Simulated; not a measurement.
# ZnS (F-43m): Te_S, q = −1, part 2 of 2

One charge state (−1) of a substitutional impurity in ZnS (F-43m), run in a cell of 54 host atoms with 1 S taken out and 1 Te put in.

Plane-wave PAW DFT, r2SCAN; relaxation and single points of a defect supercell at fixed charge in a uniform background.

So far: Set-up; Relaxation, r2SCAN.

### 3. Single point

Level of this step: plane-wave PAW DFT, r2SCAN; single point of a charged defect supercell on the structure relaxed with r2SCAN; PAW set soft_1.

The relaxed structure is kept and the sampling changed to a 2×2×2 shifted mesh. This run also reports how far each state near the gap is spread, and the spin density at the nuclei.

The sampling is now a 2×2×2 shifted mesh.

Input file qm1_M1.point/input.yaml:

```yaml
crystal:
  checkpoint: "../qm1_M1.relax.run"
  host: checkpoint
total_charge: -1
basis:
  ecutwfc: 500
  xc_grid: 2
hamiltonian:
  xc: r2scan
  pseudopotentials: { kind: paw, paw: { folder: soft_1 } }
kpoints:
  mp_grid: { grid: [2, 2, 2], shift: [0.5, 0.5, 0.5] }
magnetization:
  spin_polarized: true
  initial_magnetization: 1
  spin_locking: { lock_magnetization: hard }
scf:
  occupations: { method: fermi_dirac, width: 0.01 }
  max_iter: 60
output:
  forces: true
  eigenvalues: true
  charged_corrections:
    epsilon: 6.09
    static_epsilon: 9.21
    defect_position: [0.25, 0.583333, 0.583333]
  eigenstates: { localisation: true }
  populations: true
  efg: {}
  band_densities: [{ bands: [v1, v1] }, { bands: [c1, c1] }]
  write_density: true
  write_potential: true
  volumetric_format: npy
  elf: true
checkpoint:
  read: "../qm1_M1.relax.run"
  write: "../qm1_M1.point.run"
  compress: false
  write_wavefunctions: false
  write_every: 100000
```

Launch:

```
> dft run input.yaml --threads 8 --pin off --max-ram 15073MiB --backend cpu --events-out ev --progress --plain --runs-dir out
```

Numbers of over 12 decimals in the logs are rounded to 6 here.

The program printed:

```text
[...]
crystal.checkpoint: the structure is that of <dir>, a `relax` run, at its step 5: its result, under r2scan at a charge of -1 e; 54 atoms read, 0 with a starting moment; crystal.structure_sha256 for this input is
Te: output.efg is read without spin–orbit coupling, which moves field gradients at and beside such atoms by some per cent and up to a factor of two; PAW files take it under magnetization.noncollinear and magnetization.spin_orbit
[...]
Crystal: 54 atoms, lattice volume = 1057.178 Å³
Basis set: ecut = 500 eV, 26813 PW (Γ), exchange–correlation on 180×180×180 points (8 copies of the dense FFT grid, shifted against one another)
Bands: 303, of which v1, the nominal top of the filled ones, is band 249 counted from 1 (248 counted from 0)
Symmetry: 1 space group operations
[...]
k-points: 4 of 8 (time reversal used)
[...]
Stability of the state it starts from, as read at its close in the collinear treatment: not read, because the mixer in use, unlike msr1, does not test its closes by its own steps (another_mixer); its run was given moments
Starting moments: Σ|m| = 1 μB on 54 of 54 sites; this step starts from the density that it was given
[...]
SCF iter  12: F=-120381.421850 eV  HF=-120381.421850 eV  |F-HF|=6.97e-9  |Δ(HF+E_count)|=   1.27e-9  Δρ=7.41e-7 (↑6.96e-7 ↓7.41e-7)  dr2=1.48e-8  dr2_τ=4.36e-11  dr2_m=1.05e-10  M=1.000 μB ∫|m|=1.018 μB  ethr=5.00e-12  ⟨swp⟩=7.5  Hψ=14308  notcnv=0
SCF 1 converged in 12 iterations: F = -120381.421850 eV  dr2 = 1.48e-8
[...]
this state was not tested for a lower state beside it, because the mixer in use, unlike msr1, does not test its closes by its own steps (another_mixer; see scf.mixing.algorithm and scf.lower_state_search)
SCF converged after 12 iterations
Magnetization: 1.0000 μB (249.0000 up, 248.0000 down)
Absolute magnetization: 1.0282 μB (∫|ρ↑−ρ↓|, with the PAW one-centre terms)
[...]
Per-site moments (μB) at R_I (Å): [(0.00707715, 0.959668), (0.00876341, 0.958675), (0.00667307, 0.958000), [... 51 left out ...]
Free energy (F): -120381.421850 eV
[...]
Internal energy: -120381.416292 eV  (E = F + TS)
E sigma→0 (E₀):  -120381.419071 eV
Entropy (-TS):   -0.005558 eV (-0.103 meV/atom)
Fermi energy:    9.284222 (↑ 9.614017, ↓ 7.457999) eV
[...]
--- Forces (eV/Å), atoms counted from 1 ---
  atom   1  Zn     0.01796053     0.05292441     0.05041616
  atom   2  S     -0.05020238    -0.02012754    -0.01708355
  [... 1 atom left out ...]
  atom   4  S     -0.03189247    -0.03761191    -0.03162562
  [... 5 atoms left out ...]
  atom  10  Te    -0.02426734    -0.02328102    -0.02577968
  [... 5 atoms left out ...]
  atom  16  S     -0.03693724    -0.06364537    -0.03055569
  atom  17  Zn     0.05098803     0.01587019     0.02227534
  [... 11 atoms left out ...]
  atom  29  Zn     0.01883911     0.04779740     0.02071109
  [... 3 atoms left out ...]
  atom  33  Zn     0.02236952     0.02379749     0.04663092
  [... 1 atom left out ...]
  atom  35  Zn     0.03859600     0.02611861     0.02816575
  [... 10 atoms left out ...]
  atom  46  S     -0.03809145    -0.02394866    -0.02681011
  [... 1 atom left out ...]
  atom  48  S     -0.04277083    -0.02501791    -0.02752729
  [... 3 atoms left out ...]
  atom  52  S     -0.04337675    -0.02638670    -0.02173180
  [... 2 atoms left out ...]
  max |Σ_I F_I| component: 5.01e-4 eV/Å
--- PAW observables at the nuclei: V_zz in 10²¹ V/m², potentials from the cell's mean, atoms counted from 1 ---
  [... 6 lines on atoms farther from the defect left out ...]
  atom   4  S  V_zz =    -1.573291   η = 0.6240   by run symmetry: allowed
            electrostatic potential = -1633.011329 V   contact ρ = 19866.182310 e/Å³   contact ρ_s (e/Å³): all electrons +0.683291, valence +0.670722
  [... 10 lines on atoms farther from the defect left out ...]
  atom  10  Te V_zz =    +0.290197   η = 0.0778   by run symmetry: allowed
[...]
atom  16  S  V_zz =    -1.604582   η = 0.6300   by run symmetry: allowed
[...]
atom  17  Zn V_zz =    +0.907555   η = 0.4874   by run symmetry: allowed
[...]
atom  29  Zn V_zz =    +0.911976   η = 0.4299   by run symmetry: allowed
[...]
atom  33  Zn V_zz =    +0.965721   η = 0.4551   by run symmetry: allowed
[...]
atom  35  Zn V_zz =    +0.818816   η = 0.1245   by run symmetry: allowed
[...]
atom  46  S  V_zz =    -1.567490   η = 0.6205   by run symmetry: allowed
[...]
atom  48  S  V_zz =    -1.740660   η = 0.5165   by run symmetry: allowed
[...]
atom  52  S  V_zz =    -1.754482   η = 0.5148   by run symmetry: allowed
[...]
--- Charged-cell corrections in eV (Makov–Payne, q = -1.000 e, ε = 6.090 of the electrons, 9.210 with the ions) ---
[...]
E_corr1          = +0.335193  (monopole, q²α_M/2εL)
  F Makov-Payne    = n/a  (the rows are of the electrons' constant alone; dft place-levels tells what screens the charge)
[...]
--- Band table (eV; the first three rows and the last of 8) ---
[...]
[... further k-points left out ...]
--- Löwdin populations: 54 sites ---
  site symbol       q [e]    m [muB]
     0     Zn     10.6892     0.0146
     1      S      7.1423     0.0072
  [... 1 atom left out ...]
     3      S      7.1382     0.0053
  [... 5 atoms left out ...]
     9     Te     17.0498     0.0044
  [... 5 atoms left out ...]
    15      S      7.1394     0.0070
    16     Zn     10.7056     0.0103
  [... 11 atoms left out ...]
    28     Zn     10.7056     0.0105
  [... 3 atoms left out ...]
    32     Zn     10.7057     0.0106
  [... 1 atom left out ...]
    34     Zn     10.7136     0.0197
  [... 10 atoms left out ...]
    45      S      7.1383     0.0053
  [... 1 atom left out ...]
    47      S      7.1395     0.0056
  [... 3 atoms left out ...]
    51      S      7.1396     0.0056
  [... 2 atoms left out ...]
  spilling = 0.011428 (of n_electrons = 497.000000)
--- Band densities, each state counted as filled ---
  window                                       electrons  max residual (eV)  cut levels
  bands: [v1, v1]                    1.000000 + 1.000000             2.2e-4           0
  bands: [c1, c1]                    1.000000 + 1.000000             3.1e-4           0
```

The job ended after 5.1 min (8 threads of Arm Neoverse V1, shared host; peak memory 13 GiB).

The column dr2 measures how far the density is from self-consistency, as an energy; F and HF (Harris–Foulkes) agree once it is small.

Under r2SCAN at a 2×2×2 shifted mesh the largest force component on this structure is 0.06 eV/Å.

States next to the filling edge at the first k-point, on the run's own zero (eigenstates.tsv). The participation number counts the atoms that a state is spread over, of 54; bands count from 0.

| spin | band | energy (eV) | occupation | participation | largest share on | share |
| --- | --- | --- | --- | --- | --- | --- |
| down | 242 | 5.193 | 1.00 | 36.3 | S38 | 0.05 |
| down | 243 | 5.469 | 1.00 | 31.4 | Te10 | 0.09 |
| down | 244 | 5.470 | 1.00 | 31.4 | Te10 | 0.09 |
| down | 245 | 5.545 | 1.00 | 9.1 | Te10 | 0.28 |
| down | 246 | 5.945 | 1.00 | 14.2 | Te10 | 0.20 |
| down | 247 | 5.946 | 1.00 | 14.2 | Te10 | 0.20 |
| down | 248 | 8.964 | 0.00 | 51.9 | Zn43 | 0.02 |
| down | 249 | 9.652 | 0.00 | 50.2 | Zn35 | 0.03 |
| down | 250 | 9.808 | 0.00 | 47.2 | Zn3 | 0.04 |
| down | 251 | 9.938 | 0.00 | 49.7 | Zn35 | 0.05 |
| down | 252 | 9.956 | 0.00 | 47.7 | Zn19 | 0.03 |
| up | 244 | 5.462 | 1.00 | 31.4 | Te10 | 0.09 |
| up | 245 | 5.529 | 1.00 | 9.1 | Te10 | 0.28 |
| up | 246 | 5.936 | 1.00 | 14.3 | Te10 | 0.20 |
| up | 247 | 5.937 | 1.00 | 14.3 | Te10 | 0.20 |
| up | 248 | 8.910 | 1.00 | 52.0 | Zn43 | 0.02 |
| up | 249 | 9.598 | 0.84 | 49.5 | Zn35 | 0.03 |
| up | 250 | 9.749 | 0.00 | 46.5 | Zn45 | 0.04 |
| up | 251 | 9.894 | 0.00 | 49.3 | Zn35 | 0.05 |
| up | 252 | 9.913 | 0.00 | 47.4 | Zn33 | 0.03 |
| up | 253 | 9.916 | 0.00 | 47.3 | Zn17 | 0.04 |
| up | 254 | 10.013 | 0.00 | 44.2 | Zn47 | 0.04 |

Valence electrons by atom (Löwdin), nearest atoms first, with the excess over far atoms of the same element, which can also hold differences between inequivalent host sites (the log counts sites from 0):

| atom | distance from the centre (Å) | electrons | excess |
| --- | --- | --- | --- |
| Te10 | 0.01 | 17.050 | - |
| Zn17 | 2.54 | 10.706 | 0.019 |
| Zn35 | 2.55 | 10.714 | 0.027 |
| Zn29 | 2.55 | 10.706 | 0.019 |
| Zn33 | 2.55 | 10.706 | 0.020 |
| S52 | 3.85 | 7.140 | -0.002 |
| S48 | 3.85 | 7.139 | -0.002 |
| S46 | 3.85 | 7.138 | -0.003 |

The atoms' spheres hold 0.36 of the 1 μB, none over 0.01 μB.

Contact couplings A = (2/3) μ0 ge μB gN μN ρs / (2S h), for each element's most abundant magnetic isotope:

| atom | isotope | distance from the centre (Å) | contact spin density (e/Å³) | A (MHz) |
| --- | --- | --- | --- | --- |
| Te10 | 125Te | 0.01 | 0.292 | -61.5 |
| Zn35 | 67Zn | 2.55 | 1.10 | 45.6 |
| Zn43 | 67Zn | 7.00 | 0.999 | 41.5 |
| Zn1 | 67Zn | 7.00 | 0.998 | 41.5 |
| Zn39 | 67Zn | 7.00 | 0.997 | 41.4 |
| Zn15 | 67Zn | 4.48 | 0.970 | 40.3 |
| Zn27 | 67Zn | 4.48 | 0.969 | 40.2 |
| S30 | 33S | 6.60 | 0.786 | 40.0 |
| S18 | 33S | 6.60 | 0.786 | 40.0 |
| Zn11 | 67Zn | 4.48 | 0.962 | 40.0 |

Spin density in the ac plane at fractional y = 0.583, through the centre, with atoms of S and Te within 0.45 Å of it.

Ten even steps from '_' (-0.35 × 1e-3 e/Å³) to '@' (8.44 × 1e-3 e/Å³), each cell a mean:
```
..::::..______..::..____....__..::------..__________..::::....__
____....__..==--::::..__________--++------..________..----::::::
..________..++@@**::____________..++**==--..__________..========
..__________..==++--______....____..--==--..______....__..::----
________________________..........______..................______
______________________..::--::....______....::::..............__
..__________________....::--::..________....::::::..______......
______________________........____________..........____________
________________________________......::..______________..::::..
..______________________________==##--::::..________..----::++==
..________....__________________--%%%%--..____________--++------
____________....__________________::==--______________..::::....
__......____________________________________........____________
::::::....____________________________....::::::::....____....::
------::..____________________________..::::----::....______..::
::----::..____....______..______....____..::::--::..__....____..
..::::..____..====::____....____--++--..__..::::..____..----::__
____....__..--::--==..__....____::==--::..____....__..====::--::
..________..--++--....____....__..--==::::..________..==%%**----
..__________..::--..______......__..::--::..__________..--==::..
__......________________..........______________________________
::::::....__________....::::....____________________________....
------::..__________....::::..______________________________..::
::----::..____________..::::..______________..________________..
```
Columns run along a (11.4 Å), rows up along c (11.4 Å). Atoms in or near the plane, at fractional coordinates: S at (0.25, 0.25), Te at (0.25, 0.58), S at (0.25, 0.92), S at (0.59, 0.25), S at (0.59, 0.58), S at (0.58, 0.92), S at (0.92, 0.25), S at (0.91, 0.58), S at (0.91, 0.92).

Valence density in the ac plane at fractional y = 0.583, through the centre, with atoms of S and Te within 0.45 Å of it. It is the smooth field of the valence electrons, not physical close to the nuclei.

Values in e/Å³, 13 rows by 16 columns, each cell a mean:
```
 0  0  1  1  1  0  0  0  1  1  1  0  0  1  1  1
 0  0  0  1  1  1  0  0  1  1  1  0  0  0  1  1
 0  0  0  0  0  0  0  0  0  0  0  0  0  0  0  0
 0  0  0  0  0  0  0  0  0  0  0  0  0  0  0  0
 0  0  1  4  2  0  0  0  1  1  1  0  0  1  1  1
 0  0  0  6 10  1  0  0  1  1  1  0  0  1  1  1
 0  0  0  0  1  1  0  0  0  1  1  0  0  0  0  1
 0  0  0  0  0  0  0  0  0  0  0  0  0  0  0  0
 1  0  0  1  0  0  0  0  1  1  0  1  0  1  1  0
 0  0  0  1  1  1  0  0  1  1  1  0  0  1  1  1
 0  0  0  1  1  1  0  0  0  1  1  0  0  0  1  1
 0  0  0  0  0  0  0  0  0  0  0  0  0  0  0  0
 1  0  0  0  0  1  0  0  0  0  0  1  0  0  0  0
```
Columns run along a (11.4 Å), rows up along c (11.4 Å). Atoms in or near the plane, at fractional coordinates: S at (0.25, 0.25), Te at (0.25, 0.58), S at (0.25, 0.92), S at (0.59, 0.25), S at (0.59, 0.58), S at (0.58, 0.92), S at (0.92, 0.25), S at (0.91, 0.58), S at (0.91, 0.92).

Electrostatic potential energy in the ac plane at fractional y = 0.583, through the centre, with atoms of S and Te within 0.45 Å of it. With pseudopotentials it is smooth inside the atoms' cores, unlike the true potential.

Ten even steps from '0' (-35 eV) to '9' (11 eV), each cell a mean:
```
87788610158877884013787788720148
89999711105899985011279999820104
79999961002899998300058999972001
79999997535899999863368999998545
99999999988899999998889999999988
89999999998889999999878999999988
57899999997568999999755789999986
66888645688767888778864578877887
88887324347888885113787788720258
89998449953899996011179999820104
79999735872589998400048999961001
79999985322689999863358999997434
89999999877899999998889999999988
88999999998899999999888999999988
45899999998789999999755789999986
54689877897557998788864578877888
87788621368767885113787788730158
89999610116888985011179999830103
79999850003899998400048999972000
79999996324899999863258999998534
89999999888899999998889999999988
88999999988899999999888999999998
55899999986468999999755799999987
54688877887447888778864578877888
```
Columns run along a (11.4 Å; values clipped at the 3rd and 97th percentile), rows up along c (11.4 Å). Atoms in or near the plane, at fractional coordinates: S at (0.25, 0.25), Te at (0.25, 0.58), S at (0.25, 0.92), S at (0.59, 0.25), S at (0.59, 0.58), S at (0.58, 0.92), S at (0.92, 0.25), S at (0.91, 0.58), S at (0.91, 0.92).

From the caveats of place-levels on the r2SCAN run of this state at a 2×2×2 shifted mesh, each cut to its opening words:

- charge −1 (1 μB): it parts from the run at its places by a charge that spreads by about 4.3 Å along one vector (1.6 Å or more is wide), by its potential at epsilon 6.09, taken [...]
- charge −1 (1 μB): a band-filling correction moves a carrier to the host's band edge, which changes its energy by -1.095 eV
- charge −1 (1 μB): its moments are held at its close (magnetization.spin_locking), by a field of 0.325 eV a Bohr magneton, and its energy and levels are of the state that this [...]
- charge −1 (1 μB): flagged: stability check not made

### 4. Summary of results

```json
{"charge": "−1", "total moment": "1.00 μB, locked in the input", "energy gained in the first finished relaxation of this state as set up": "1.61 eV, from the randomly displaced start", "largest displacement from the ideal sites": "0.22 Å", "neighbours of Te10": "Zn 2.54, Zn 2.55, Zn 2.55, Zn 2.55, S 3.85, S 3.85, S 3.85, S 3.85, S 3.85, S 3.85, S 3.85, S 3.86, S 3.86, S 3.86 Å", "move of Te10 off its site": "0.00 Å", "states at the filling edge": "filled in part"}
```

**Reading.** At charge −1 the cell relaxes by 1.61 eV from its start (a figure that depends in part on that start) in its first finished relaxation; after the last one (r2SCAN) atoms stand up to 0.22 Å from the ideal sites. place-levels (r2SCAN) holds charge −1 at 1 μB, and puts (0/−1) at 2.71 eV (with band filling) above the valence top, with a gap of 2.70 eV. The energy fell by 1.615 eV from the randomly displaced start; against the sites as typed, Zn33 ends farthest off, by 0.22 Å, once the mean shift is taken out. Against a neutral run at the same places, place-levels reads the difference in charge as wide (4.34 Å where it is widest against the cell, wide from 1.62 Å); the carrier so read can be that of either run. Under r2SCAN at a 2×2×2 shifted mesh, some levels at the filling edge are filled in part, under a smearing of 0.01 eV. Under r2SCAN at a 2×2×2 shifted mesh, the place-levels run that reads this state adds a band-filling term of -1.10 eV, which it does where it finds carriers beyond a band edge of the host. Under r2SCAN the spin or a carrier reads as spread out; as far as it is, those hyperfine couplings shrink as the cell grows and aren't those of a centre alone. Keep in mind: r2SCAN makes the gap too small and tends to spread out bound carriers; spin–orbit coupling, which can matter with heavy atoms, is left out.

[Logs are printed without paths, hosts, clocks, repeated set-up lines and the standing remarks that a program may print on its own settings, such as how far it seeks lower states.]

[Hosts, paths, dates, database ids (printed as entryN), source tags and the programs' standing remarks are cut or masked in the printed files.]

[A defect's name tells the site on which it was built; relaxed atoms can leave that site.]

[For some hosts the program warned that the k-mesh of the response run may be too coarse for force constants and the static dielectric constant; such warnings are not shown here.]
